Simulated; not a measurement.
# The vacancy V_O (site 2) in LiLaO2 (P2_1/c) at charge −1, part 2 of 3

How does the lattice of LiLaO2 (P2_1/c) respond to V_O (site 2) at charge −1, and which states lie at the filling edge? The model is a cell of 64 host atoms with 1 O taken out.

Plane-wave PAW DFT, PBEsol; relaxation and single points of a defect supercell at fixed charge in a uniform background.

So far: Starting point; Geometry, PBEsol.

**2. Geometry, PBEsol (continued)**

Level of this step: plane-wave PAW DFT, PBEsol; relaxation of all atoms of a defect supercell at fixed charge in a uniform background.

Relaxation path:

| step | energy less that of the first step (eV) | largest force component (eV/Å) |
| --- | --- | --- |
| 1 | 0.0000 | 0.9184 |
| 2 | 0.2694 | 1.3308 |
| 3 | -0.6606 | 0.3366 |
| 4 | -0.7728 | 0.2253 |
| 5 | -0.6943 | 0.3341 |
| 6 | -0.8048 | 0.0398 |
| 7 | -0.8066 | 0.0254 |
| 8 | -0.8058 | 0.0363 |
| 9 | -0.8076 | 0.0100 |

Relaxation steps 2, 5, 8 were tried and not accepted.

The atoms that moved most (Å, from the sites as typed, ahead of the random displacement, the mean shift of all atoms taken out):

| atom | dx | dy | dz | length |
| --- | --- | --- | --- | --- |
| Li14 | 0.064 | -0.029 | 0.245 | 0.255 |
| O56 | 0.124 | 0.037 | -0.142 | 0.192 |
| Li1 | 0.036 | 0.089 | -0.135 | 0.165 |
| O39 | -0.115 | 0.066 | 0.028 | 0.135 |
| La23 | 0.010 | -0.085 | 0.021 | 0.089 |
| Li9 | -0.012 | -0.007 | -0.077 | 0.079 |
| O51 | 0.010 | -0.008 | 0.073 | 0.074 |
| Li6 | 0.020 | 0.001 | 0.059 | 0.062 |

The largest force component ends at 0.0100 eV/Å, within the tolerance of 0.02 eV/Å. The energy fell by 0.81 eV, counted from the randomly displaced start.

Neighbours of the ideal centre at the end:

| atom | distance (Å) |
| --- | --- |
| Li1 | 2.263 |
| Li14 | 2.375 |
| La18 | 2.475 |
| La29 | 2.528 |
| La28 | 2.541 |
| La21 | 2.550 |
| O36 | 2.899 |
| O33 | 2.910 |

**3. Single point on the relaxed structure**

The relaxed structure is kept and the sampling changed to a 2×2×2 shifted mesh. This run also reports how far each state near the gap is spread, and the spin density at the nuclei.

The sampling is now a 2×2×2 shifted mesh.

File qm1_M1.point/input.yaml:

```yaml
crystal:
  checkpoint: "../qm1_M1.relax.run"
  host: checkpoint
total_charge: -1
basis:
  ecutwfc: 420
  xc_grid: 2
hamiltonian:
  xc: pbesol
kpoints:
  mp_grid: { grid: [2, 2, 2], shift: [0.5, 0.5, 0.5] }
magnetization:
  spin_polarized: true
  initial_magnetization: 1
  spin_locking: { lock_magnetization: hard }
scf:
  occupations: { method: fermi_dirac, width: 0.01 }
  max_iter: 80
output:
  forces: true
  eigenvalues: true
  charged_corrections:
    epsilon: [4.5, 4.58, 4.51]
    static_epsilon: [[20.94, 0.0, 1.74], [0.0, 19.87, 0.0], [1.74, 0.0, 23.55]]
    defect_position: [0.387811, 0.302505, 0.175212]
  eigenstates: { localisation: true }
  populations: true
  efg: {}
checkpoint:
  read: "../qm1_M1.relax.run"
  write: "../qm1_M1.point.run"
  compress: false
  write_wavefunctions: false
  write_every: 100000
```

Launch:

```
dft run input.yaml --threads 4 --pin off --max-ram 7536MiB --backend cpu --events-out ev --progress --plain --runs-dir out
```

Numbers of over 12 decimals in the logs are rounded to 6 here.

Output:

```text
[...]
crystal.checkpoint: the structure is that of <dir>, a `relax` run, at its step 9: its result, under pbesol at a charge of -1 e; 63 atoms read, 0 with a starting moment; crystal.structure_sha256 for this input is
La: projections on atomic orbitals take those of the free atom [Kr 4d10] 4f0 5s2 5p6 5d1 6s2, of charge +0.00 (hamiltonian.pseudopotentials.projection_atoms); the dataset's partial waves leave at most 1.9e-5 of an orbital's norm unspanned inside its sphere
La: output.efg is read without spin–orbit coupling, which moves field gradients at and beside such atoms by some per cent and up to a factor of two; PAW files take it under magnetization.noncollinear and magnetization.spin_orbit
[...]
Crystal: 63 atoms, lattice volume = 819.245 Å³
Basis set: ecut = 420 eV, 16015 PW (Γ), exchange–correlation on 150×128×150 points (8 copies of the dense FFT grid, shifted against one another)
Bands: 269, of which v1, the nominal top of the filled ones, is band 206 counted from 1 (205 counted from 0)
Symmetry: 1 space group operations
[...]
k-points: 4 of 8 (time reversal used)
[...]
Stability of the state it starts from, as read at its close in the collinear treatment: not read negative (Ritz values of 1 − χ₀K, real part plus size of imaginary part, from 1.1 to 1.4, by its mixing steps under no symmetry); [...]
Starting moments: Σ|m| = 1 μB on 63 of 63 sites; this step starts from the density that it was given
[...]
iter 1 solved again at ethr=3.09e-6 eV; its pass at ethr=3.10e-3 eV (dr2=1.27e-2 eV) is discarded
[...]
SCF iter  10: F=-119299.525270 eV  HF=-119299.525270 eV  |F-HF|=3.06e-10  |Δ(HF+E_count)|=   3.42e-8  Δρ=3.30e-7 (↑3.04e-7 ↓3.30e-7)  dr2=1.89e-9  dr2_m=3.39e-10  M=1.000 μB ∫|m|=1.241 μB  ethr=1.90e-12  ⟨swp⟩=5.5  Hψ=5906  notcnv=0
SCF 1 converged in 10 iterations: F = -119299.525270 eV  dr2 = 1.89e-9
[...]
SCF converged after 10 iterations
[...]
Magnetization: 1.0000 μB (206.0000 up, 205.0000 down)
Absolute magnetization: 1.2506 μB (∫|ρ↑−ρ↓|, with the PAW one-centre terms)
[...]
Per-site moments (μB) at R_I (Å): [(0.015567, 0.782303), (0.000246879, 0.785133), (0.000626451, 0.794929), [... 60 left out ...]
Free energy (F): -119299.525270 eV
[...]
Internal energy: -119299.525270 eV  (E = F + TS)
E sigma→0 (E₀):  -119299.525270 eV
Entropy (-TS):   -0.000000 eV (-0.000 meV/atom)
Fermi energy:    12.180101 (↑ 12.186418, ↓ 12.016185) eV
[...]
--- Forces (eV/Å), atoms counted from 1 ---
  atom   1  Li     0.01615818    -0.00193999    -0.01213092
  atom   2  Li    -0.00563958     0.00638998    -0.00504361
  [... 11 atoms left out ...]
  atom  14  Li     0.01389672    -0.00917456     0.02001637
  [... 3 atoms left out ...]
  atom  18  La    -0.03522051     0.00580407    -0.05730733
  [... 2 atoms left out ...]
  atom  21  La     0.00832044    -0.03497937     0.00979851
  [... 6 atoms left out ...]
  atom  28  La     0.00480473     0.06279308     0.05870572
  atom  29  La    -0.02610266    -0.02263329     0.04706928
  [... 3 atoms left out ...]
  atom  33  O     -0.00913124     0.00064832     0.05079507
  [... 2 atoms left out ...]
  atom  36  O      0.02017047    -0.00551969    -0.04892239
  [... 14 atoms left out ...]
  atom  51  O     -0.02173295     0.00765051    -0.00335138
  [... 9 atoms left out ...]
  atom  61  O      0.00177573    -0.00367316     0.01107604
  [... 2 atoms left out ...]
  max |Σ_I F_I| component: 1.00e-5 eV/Å
--- PAW observables at the nuclei: V_zz in 10²¹ V/m², potentials from the cell's mean, atoms counted from 1 ---
  atom   1  Li V_zz =    +0.115992   η = 0.2294   by run symmetry: allowed
            electrostatic potential = -174.396761 V   contact ρ = 93.159452 e/Å³   contact ρ_s (e/Å³): all electrons +0.130051, valence +0.128881
  [... 24 lines on atoms farther from the defect left out ...]
  atom  14  Li V_zz =    +0.172589   η = 0.7525   by run symmetry: allowed
[...]
atom  18  La V_zz =    -4.727230   η = 0.3540   by run symmetry: allowed
[...]
atom  21  La V_zz =   +11.175032   η = 0.4113   by run symmetry: allowed
[...]
atom  28  La V_zz =    +6.766881   η = 0.8822   by run symmetry: allowed
[...]
atom  29  La V_zz =   +13.498493   η = 0.7636   by run symmetry: allowed
[...]
atom  33  O  V_zz =    +0.916757   η = 0.6581   by run symmetry: allowed
[...]
atom  36  O  V_zz =    +1.179544   η = 0.9850   by run symmetry: allowed
[...]
atom  51  O  V_zz =    +2.051501   η = 0.5181   by run symmetry: allowed
[...]
atom  61  O  V_zz =    +2.056567   η = 0.4336   by run symmetry: allowed
[...]
--- Charged-cell corrections in eV (Makov–Payne, q = -1.000 e, ε = [4.500, 4.580, 4.510] of the electrons, [[20.940, 0.000, 1.740], [0.000, 19.870, 0.000], [1.740, 0.000, 23.550]] with the ions) ---
[...]
F Makov-Payne    = n/a  (the rows are of the electrons' constant alone; dft place-levels tells what screens the charge)
[...]
--- Band table (eV; the first three rows and the last of 8) ---
[...]
[... further k-points left out ...]
--- Löwdin populations: 63 sites ---
  site symbol       q [e]    m [muB]
     0     Li      2.3439     0.0446
     1     Li      2.2609     0.0025
  [... 11 atoms left out ...]
    13     Li      2.2908    -0.0038
  [... 3 atoms left out ...]
    17     La     10.4562     0.2453
  [... 2 atoms left out ...]
    20     La     10.3614    -0.0294
  [... 6 atoms left out ...]
    27     La     10.4661     0.2453
    28     La     10.4314     0.0382
  [... 3 atoms left out ...]
    32      O      6.6773     0.0043
  [... 2 atoms left out ...]
    35      O      6.6636    -0.0018
  [... 14 atoms left out ...]
    50      O      6.7217     0.0039
  [... 9 atoms left out ...]
    60      O      6.7373    -0.0015
  [... 2 atoms left out ...]
  spilling = 0.004675 (of n_electrons = 411.000000)
```

Elapsed: 3 min, on 4 threads of Intel Xeon Platinum 8259CL at 2.50GHz (Skylake/Cascade Lake), shared host; peak memory 4.8 GiB.

The column dr2 measures how far the density is from self-consistency, as an energy; F and HF (Harris–Foulkes) agree once it is small.

Under PBEsol at a 2×2×2 shifted mesh the largest force component on this structure is 0.06 eV/Å.

States next to the filling edge at the first k-point, on the run's own zero (eigenstates.tsv). The participation number counts the atoms that a state is spread over, of 63; bands count from 0.

| spin | band | energy (eV) | occupation | participation | largest share on | share |
| --- | --- | --- | --- | --- | --- | --- |
| down | 199 | 8.210 | 1.00 | 32.5 | O57 | 0.07 |
| down | 200 | 8.260 | 1.00 | 29.5 | O48 | 0.07 |
| down | 201 | 8.275 | 1.00 | 30.9 | O62 | 0.06 |
| down | 202 | 8.371 | 1.00 | 29.9 | O37 | 0.06 |
| down | 203 | 8.419 | 1.00 | 28.9 | O38 | 0.06 |
| down | 204 | 11.714 | 1.00 | 10.3 | La29 | 0.15 |
| down | 205 | 12.480 | 0.00 | 29.0 | La18 | 0.08 |
| down | 206 | 12.553 | 0.00 | 29.6 | La29 | 0.10 |
| down | 207 | 12.575 | 0.00 | 37.1 | La19 | 0.07 |
| down | 208 | 12.611 | 0.00 | 34.8 | La22 | 0.07 |
| down | 209 | 12.704 | 0.00 | 35.0 | La22 | 0.06 |
| up | 200 | 8.256 | 1.00 | 29.4 | O48 | 0.07 |
| up | 201 | 8.270 | 1.00 | 31.6 | O62 | 0.06 |
| up | 202 | 8.367 | 1.00 | 29.9 | O37 | 0.06 |
| up | 203 | 8.416 | 1.00 | 28.9 | O38 | 0.06 |
| up | 204 | 11.561 | 1.00 | 9.9 | Li1 | 0.18 |
| up | 205 | 12.045 | 1.00 | 14.1 | La18 | 0.14 |
| up | 206 | 12.436 | 0.00 | 22.0 | La29 | 0.13 |
| up | 207 | 12.555 | 0.00 | 38.9 | La19 | 0.06 |
| up | 208 | 12.591 | 0.00 | 35.8 | La22 | 0.07 |
| up | 209 | 12.680 | 0.00 | 36.5 | La22 | 0.06 |
| up | 210 | 12.707 | 0.00 | 31.5 | La27 | 0.07 |

Under PBEsol at the first k-point of a 2×2×2 shifted mesh, the highest filled state is spin up, spread over 14 of 63 atoms, and the lowest empty one, 0.39 eV above it, is spin up, spread over 22 of 63 atoms.

Valence electrons by atom (Löwdin), nearest atoms first, with the excess over far atoms of the same element, which can also hold differences between inequivalent host sites (the log counts sites from 0):

| atom | distance from the centre (Å) | electrons | excess |
| --- | --- | --- | --- |
| Li1 | 2.26 | 2.344 | 0.084 |
| Li14 | 2.37 | 2.291 | 0.031 |
| La18 | 2.48 | 10.456 | 0.174 |
| La29 | 2.53 | 10.431 | 0.150 |
| La28 | 2.54 | 10.466 | 0.184 |
| La21 | 2.55 | 10.361 | 0.080 |
| O36 | 2.90 | 6.664 | -0.039 |
| O33 | 2.91 | 6.677 | -0.025 |

The largest moments in the atoms' spheres: La18 0.06, La28 0.05, La23 0.05, Li1 0.02, La31 0.01, La29 0.01 μB.

Isotropic hyperfine couplings from the contact spin densities (Fermi contact term with core polarisation, no dipolar part), the largest:

| atom | isotope | distance from the centre (Å) | contact spin density (e/Å³) | A (MHz) |
| --- | --- | --- | --- | --- |
| La28 | 139La | 2.54 | 0.855 | 80.6 |
| La21 | 139La | 2.55 | -0.744 | -70.2 |
| La18 | 139La | 2.48 | 0.512 | 48.3 |
| La29 | 139La | 2.53 | 0.412 | 38.9 |
| Li1 | 7Li | 2.26 | 0.130 | 33.5 |
| La23 | 139La | 4.31 | 0.147 | 13.9 |
| O56 | 17O | 3.90 | 0.0672 | -6.0 |
| La31 | 139La | 5.43 | -0.0544 | -5.1 |
| La20 | 139La | 5.21 | 0.0517 | 4.9 |
| O50 | 17O | 3.84 | 0.0485 | -4.4 |

(Part 2 of 3 ends here.)

[Logs are printed without paths, hosts, clocks, repeated set-up lines and the standing remarks that a program may print on its own settings, such as how far it seeks lower states.]

[Hosts, paths, dates, database ids (printed as entryN), source tags and the programs' standing remarks are cut or masked in the printed files.]

[A defect's name tells the site on which it was built; relaxed atoms can leave that site.]

[For some hosts the program warned that the k-mesh of the response run may be too coarse for force constants and the static dielectric constant; such warnings are not shown here.]
